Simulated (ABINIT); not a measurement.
# AlP (F-43m): G0W0 with ABINIT, start to end, part 3 of 3

How does a plane-wave GW calculation on AlP (F-43m) run from the first input to the gap?

ABINIT 10.8.3; PBE and many-body steps on it, plane waves. Known limits of the many-body steps: not at the basis limit; coarse k mesh.

So far. Step 4 (Empty states on the mesh, 4×4×4 mesh, 118 bands): On this mesh the gap is 1.564 eV. Step 5 (Screening, 4×4×4 mesh, 110 bands, screening to 130.6 eV): Local fields lower ε∞ by 12 %. On a Γ-centred mesh this coarse the value itself is usually too large, while a short band sum pulls it down.

The database entry behind the starting cell differs from later determinations by our own check (0.1 to 0.3 % short, probably kX units), so it need not match the best structure at ambient conditions.

### Step 6. Self-energy, 4×4×4 mesh, 110 bands, screening to 130.6 eV

The self-energy is evaluated for the states that the input lists, and the levels follow from it, in one-shot runs by the linearised quasiparticle equation.

This step: G0W0 on PBE, plane waves, norm-conserving pseudopotentials.

run.abi reads:

```
acell 3*1.0 Angstrom
rprim 
  -0.000000000000 2.725500000000 2.725500000000
  2.725500000000 -0.000000000000 2.725500000000
  2.725500000000 2.725500000000 -0.000000000000
ntypat 2
znucl 13 15
natom 2
typat 1 2
xred 
  0.000000000000 0.000000000000 0.000000000000
  0.250000000000 0.250000000000 0.250000000000
pp_dirpath "pseudos"
pseudos "Al.upf, P.upf"
ecut 18
ngkpt 4 4 4
nshiftk 1
shiftk 0 0 0
kptopt 1
chksymbreak 0
istwfk *1
occopt 1
irdwfk 1
optdriver 4
nband 110
gwcalctyp 0
ecutsigx 18
symsigma 1
nkptgw 2
kptgw 
  0.0000000000 0.0000000000 0.0000000000
  0.5000000000 0.5000000000 0.0000000000
bdgw 
  2 8
  3 6
ecuteps 4.8
irdscr 1
ppmodel 1
indata_prefix "in"
outdata_prefix "out"
tmpdata_prefix "tmp"
```

Command:

```sh
OMP_NUM_THREADS=1 mpirun -n 4 abinit run.abi > log
```

Numbers of over 12 decimals in the logs are rounded to 6 here.

The log of the run:

```text
.Version 10.8.3 of ABINIT. v10.8.2 released Aug 2026.

 Symmetries : space group F-4 3 m (#216); Bravais cF (face-center cubic)
[... echo of the input left out ...]
== DATASET  1 ==================================================================
-   mpi_nproc: 4, omp_nthreads: 1 (-1 if OMP is not activated)

--- !DatasetInfo
iteration_state: {dtset: 1, }
dimensions: {natom: 2, nkpt: 8, mband: 110, nsppol: 1, nspinor: 1, nspden: 1, mpw: 1008, }
cutoff_energies: {ecut:  18.0, pawecutdg:  -1.0, }
electrons: {nelect:   8.00000000E+00, charge:   0.00000000E+00, occopt:   1.00000000E+00, tsmear:   1.00000000E-02, }

 SIGMA: Calculation of the GW corrections

 Based on a program developped by R.W. Godby, V. Olevano, G. Onida, and L. Reining.
 Incorporated in ABINIT by V. Olevano, G.-M. Rignanese, and M. Torrent.
.Using double precision arithmetic ; gwpc =  8

[... cell and pseudopotentials left out ...]
--------------------------------------------------------------------------------

 ==== K-mesh for the wavefunctions ====
 Number of points in the irreducible wedge :     8
[... list of points left out ...]
 Together with 24 symmetry operations and time-reversal symmetry
 yields    64 points in the full Brillouin Zone.

 ==== Q-mesh for screening function ====
 Number of points in the irreducible wedge :     8
[... list of points left out ...]
 Together with 24 symmetry operations and time-reversal symmetry
 yields    64 points in the full Brillouin Zone.

 vcoul_init : cutoff-mode = AUXILIARY_FUNCTION
 q-points for optical limit:   1
     1)      0.000010    0.000020    0.000030
 setmesh: FFT mesh size selected  =    27x   27x   27
          total number of points  =        19683

 Number of electrons calculated from density =    8.0000; Expected =    8.0000
 average of density, n =  0.029277
 r_s =    2.0128
 omega_plasma =   16.5051 [eV]

 === KS Band Gaps ===
  >>>> For spin  1
   Minimum direct gap =   3.3252 [eV], located at k-point      :   0.0000  0.0000  0.0000
   Fundamental gap    =   1.5639 [eV], Top of valence bands at :   0.0000  0.0000  0.0000
                                       Bottom of conduction at :   0.5000  0.5000  0.0000
 SIGMA fundamental parameters:
 PLASMON POLE MODEL  1
 number of plane-waves for SigmaX                  965
 number of plane-waves for SigmaC and W            137
 number of plane-waves for wavefunctions           965
 number of bands                                   110
 number of independent spin polarizations            1
 number of spinorial components                      1
 number of k-points in IBZ                           8
 number of q-points in IBZ                           8
 number of symmetry operations                      24
 number of k-points in BZ                           64
 number of q-points in BZ                           64
 number of frequencies for dSigma/dE                 9
 frequency step for dSigma/dE [eV]                0.25
 number of omega for Sigma on real axis              0
 max omega for Sigma on real axis  [eV]           0.00
 zcut for avoiding poles [eV]                     0.10

 EPSILON^-1 parameters (SCR file):
 dimension of the eps^-1 matrix on file            137
 dimension of the eps^-1 matrix used               137
 number of plane-waves for wavefunctions           965
 number of bands                                   110
 number of q-points in IBZ                           8
 number of frequencies                               2
 number of real frequencies                          1
 number of imag frequencies                          1

 matrix elements of self-energy operator (all in [eV])

 Perturbative Calculation

--- !SelfEnergy_ee
iteration_state: {dtset: 1, }
kpoint     : [   0.000,    0.000,    0.000, ]
spin       : 1
KS_gap     :    3.325
QP_gap     :    4.222
Delta_QP_KS:    0.897
data: !SigmaeeData |
     Band     E0 <VxcDFT>   SigX SigC(E0)      Z dSigC/dE  Sig(E)    E-E0       E
        2   3.875 -11.917 -14.194   1.398   0.766  -0.305 -12.590  -0.674   3.201
        3   3.875 -11.917 -14.194   1.398   0.766  -0.305 -12.590  -0.674   3.201
        4   3.875 -11.917 -14.194   1.398   0.766  -0.305 -12.590  -0.674   3.201
        5   7.200 -10.063  -5.461  -4.315   0.780  -0.282  -9.840   0.223   7.423
        6   8.440  -9.549  -4.917  -4.302   0.777  -0.286  -9.292   0.256   8.696
        7   8.440  -9.549  -4.917  -4.302   0.777  -0.286  -9.292   0.256   8.696
        8   8.440  -9.549  -4.917  -4.302   0.777  -0.286  -9.292   0.256   8.696

--- !SelfEnergy_ee
iteration_state: {dtset: 1, }
kpoint     : [   0.500,    0.500,    0.000, ]
spin       : 1
KS_gap     :    3.679
QP_gap     :    4.542
Delta_QP_KS:    0.863
data: !SigmaeeData |
     Band     E0 <VxcDFT>   SigX SigC(E0)      Z dSigC/dE  Sig(E)    E-E0       E
        3   1.760 -10.976 -14.079   2.055   0.756  -0.322 -11.769  -0.793   0.967
        4   1.760 -10.976 -14.079   2.055   0.756  -0.322 -11.769  -0.793   0.967
        5   5.439  -8.285  -4.492  -3.705   0.795  -0.258  -8.215   0.070   5.509
        6   6.343  -9.002  -4.950  -3.795   0.791  -0.265  -8.799   0.203   6.547

== END DATASET(S) ==============================================================
================================================================================

 -outvars: echo values of variables after computation  --------
           etotal      0.0000000000E+00
            nband         110
             nkpt           8
          spgroup         216
 [... the other variables as echoed above ...]

 Calculation completed.
```

Wall time 4.3 s (4 MPI ranks of Arm Neoverse V2, shared host); peak memory 0.49 GiB.

Numbers from this step:

| Property | Result |
| --- | --- |
| G0W0 gap on the points computed | 2.308 eV |
| starting gap on the mesh | 1.564 eV |
| k of the valence top | 0, 0, 0 |
| k of the conduction bottom | 0.5, 0.5, 0 |
| Z at the valence top | 0.766 |
| Z at the conduction bottom | 0.795 |
| least direct G0W0 gap on the computed points | 4.222 eV |

The gap on the mesh goes from 1.56 eV to 2.31 eV, a correction of +0.74 eV.

Limits: finite bands, cutoff and mesh; coarse k mesh. v1 is the top filled band, c1 the lowest empty one. The levels before and after the correction (eV, zero at the valence-band top of each column):

|  | conduction bottom | valence top |
| --- | --- | --- |
| Kohn-Sham | 1.56 | 0.00 |
| G0W0 | 2.31 | 0.00 |

|  | level | energy (eV) |
| --- | --- | --- |
| Kohn-Sham | Γ v3-v1 | 0.000 |
| Kohn-Sham | Γ c1 | 3.325 |
| Kohn-Sham | Γ c2-c4 | 4.565 |
| Kohn-Sham | (0.5 0.5 0) v2-v1 | -2.116 |
| Kohn-Sham | (0.5 0.5 0) c1 | 1.564 |
| Kohn-Sham | (0.5 0.5 0) c2 | 2.468 |
| G0W0 | Γ v3-v1 | 0.000 |
| G0W0 | Γ c1 | 4.222 |
| G0W0 | Γ c2-c4 | 5.495 |
| G0W0 | (0.5 0.5 0) v2-v1 | -2.234 |
| G0W0 | (0.5 0.5 0) c1 | 2.308 |
| G0W0 | (0.5 0.5 0) c2 | 3.346 |

### Step 7. Where the time went

Times are wall times on 4 MPI ranks of Arm Neoverse V2, shared host, good to a factor of about two.

| step | time | share | memory (GiB) |
| --- | --- | --- | --- |
| ground state | 2.7 s | 13 % | 0.07 |
| bands along the symmetry lines | 3.6 s | 18 % | 0.24 |
| empty states on the mesh | 3.7 s | 18 % | 0.39 |
| screening | 6 s | 29 % | 0.48 |
| self-energy | 4.3 s | 21 % | 0.49 |

### Step 8. Outcome

```yaml
pbe_gap: 1.56 eV, indirect
g0w0_gap_on_the_mesh: 2.31 eV
gw_settings: 4×4×4 mesh, 110 bands, screening to 130.6 eV, Godby-Needs plasmon pole
known_limits: not at the basis limit; coarse k mesh
```

**Reading.** G0W0 moves the gap on the mesh from 1.56 eV to 2.31 eV (+0.74 eV), with Z of 0.77 and 0.80 at the edges. Local fields lower the RPA ε∞ on this mesh from 12.19 to 10.70; a Γ-centred mesh this coarse tends to raise both, most where the direct gap is narrow, while a short band sum lowers them. Only 2 of the mesh's irreducible points were corrected, so a valley elsewhere could overtake. Bands and cutoff are finite, so the gap is not at the basis limit. The miss can reach some tenths of an eV and take either sign; the mesh is an error of its own. In the G0W0 run levels were corrected at 2 k points alone, so a gap called «on the mesh» is the least over those, and an edge elsewhere would be missed. The 4×4×4 mesh is coarse for this cell, which bears on the long-range parts of exchange and screening.

[Paths, hosts, dates, memory and timing lines, banners, echoed tables and standing remarks are left out of the program output.]

[Logs are printed without paths, hosts, clocks, repeated set-up lines and the standing remarks that a program may print on its own settings, such as how far it seeks lower states.]

[Runs of the session that timed out or met a known fault of the program may be left out.]

[Hosts, paths, dates, database ids (printed as entryN), source tags and the programs' standing remarks are cut or masked in the printed files.]

[G0W0 gaps are taken among the corrected bands and points alone; a level outside them can change the order at an edge.]

[Where the unnamed code stands beside ABINIT at settings called matched, ABINIT's density can come from a denser mesh and the files from another edition; pairs whose starting gaps differed by over 0.03 eV were left out, so agreement reads better than it is.]
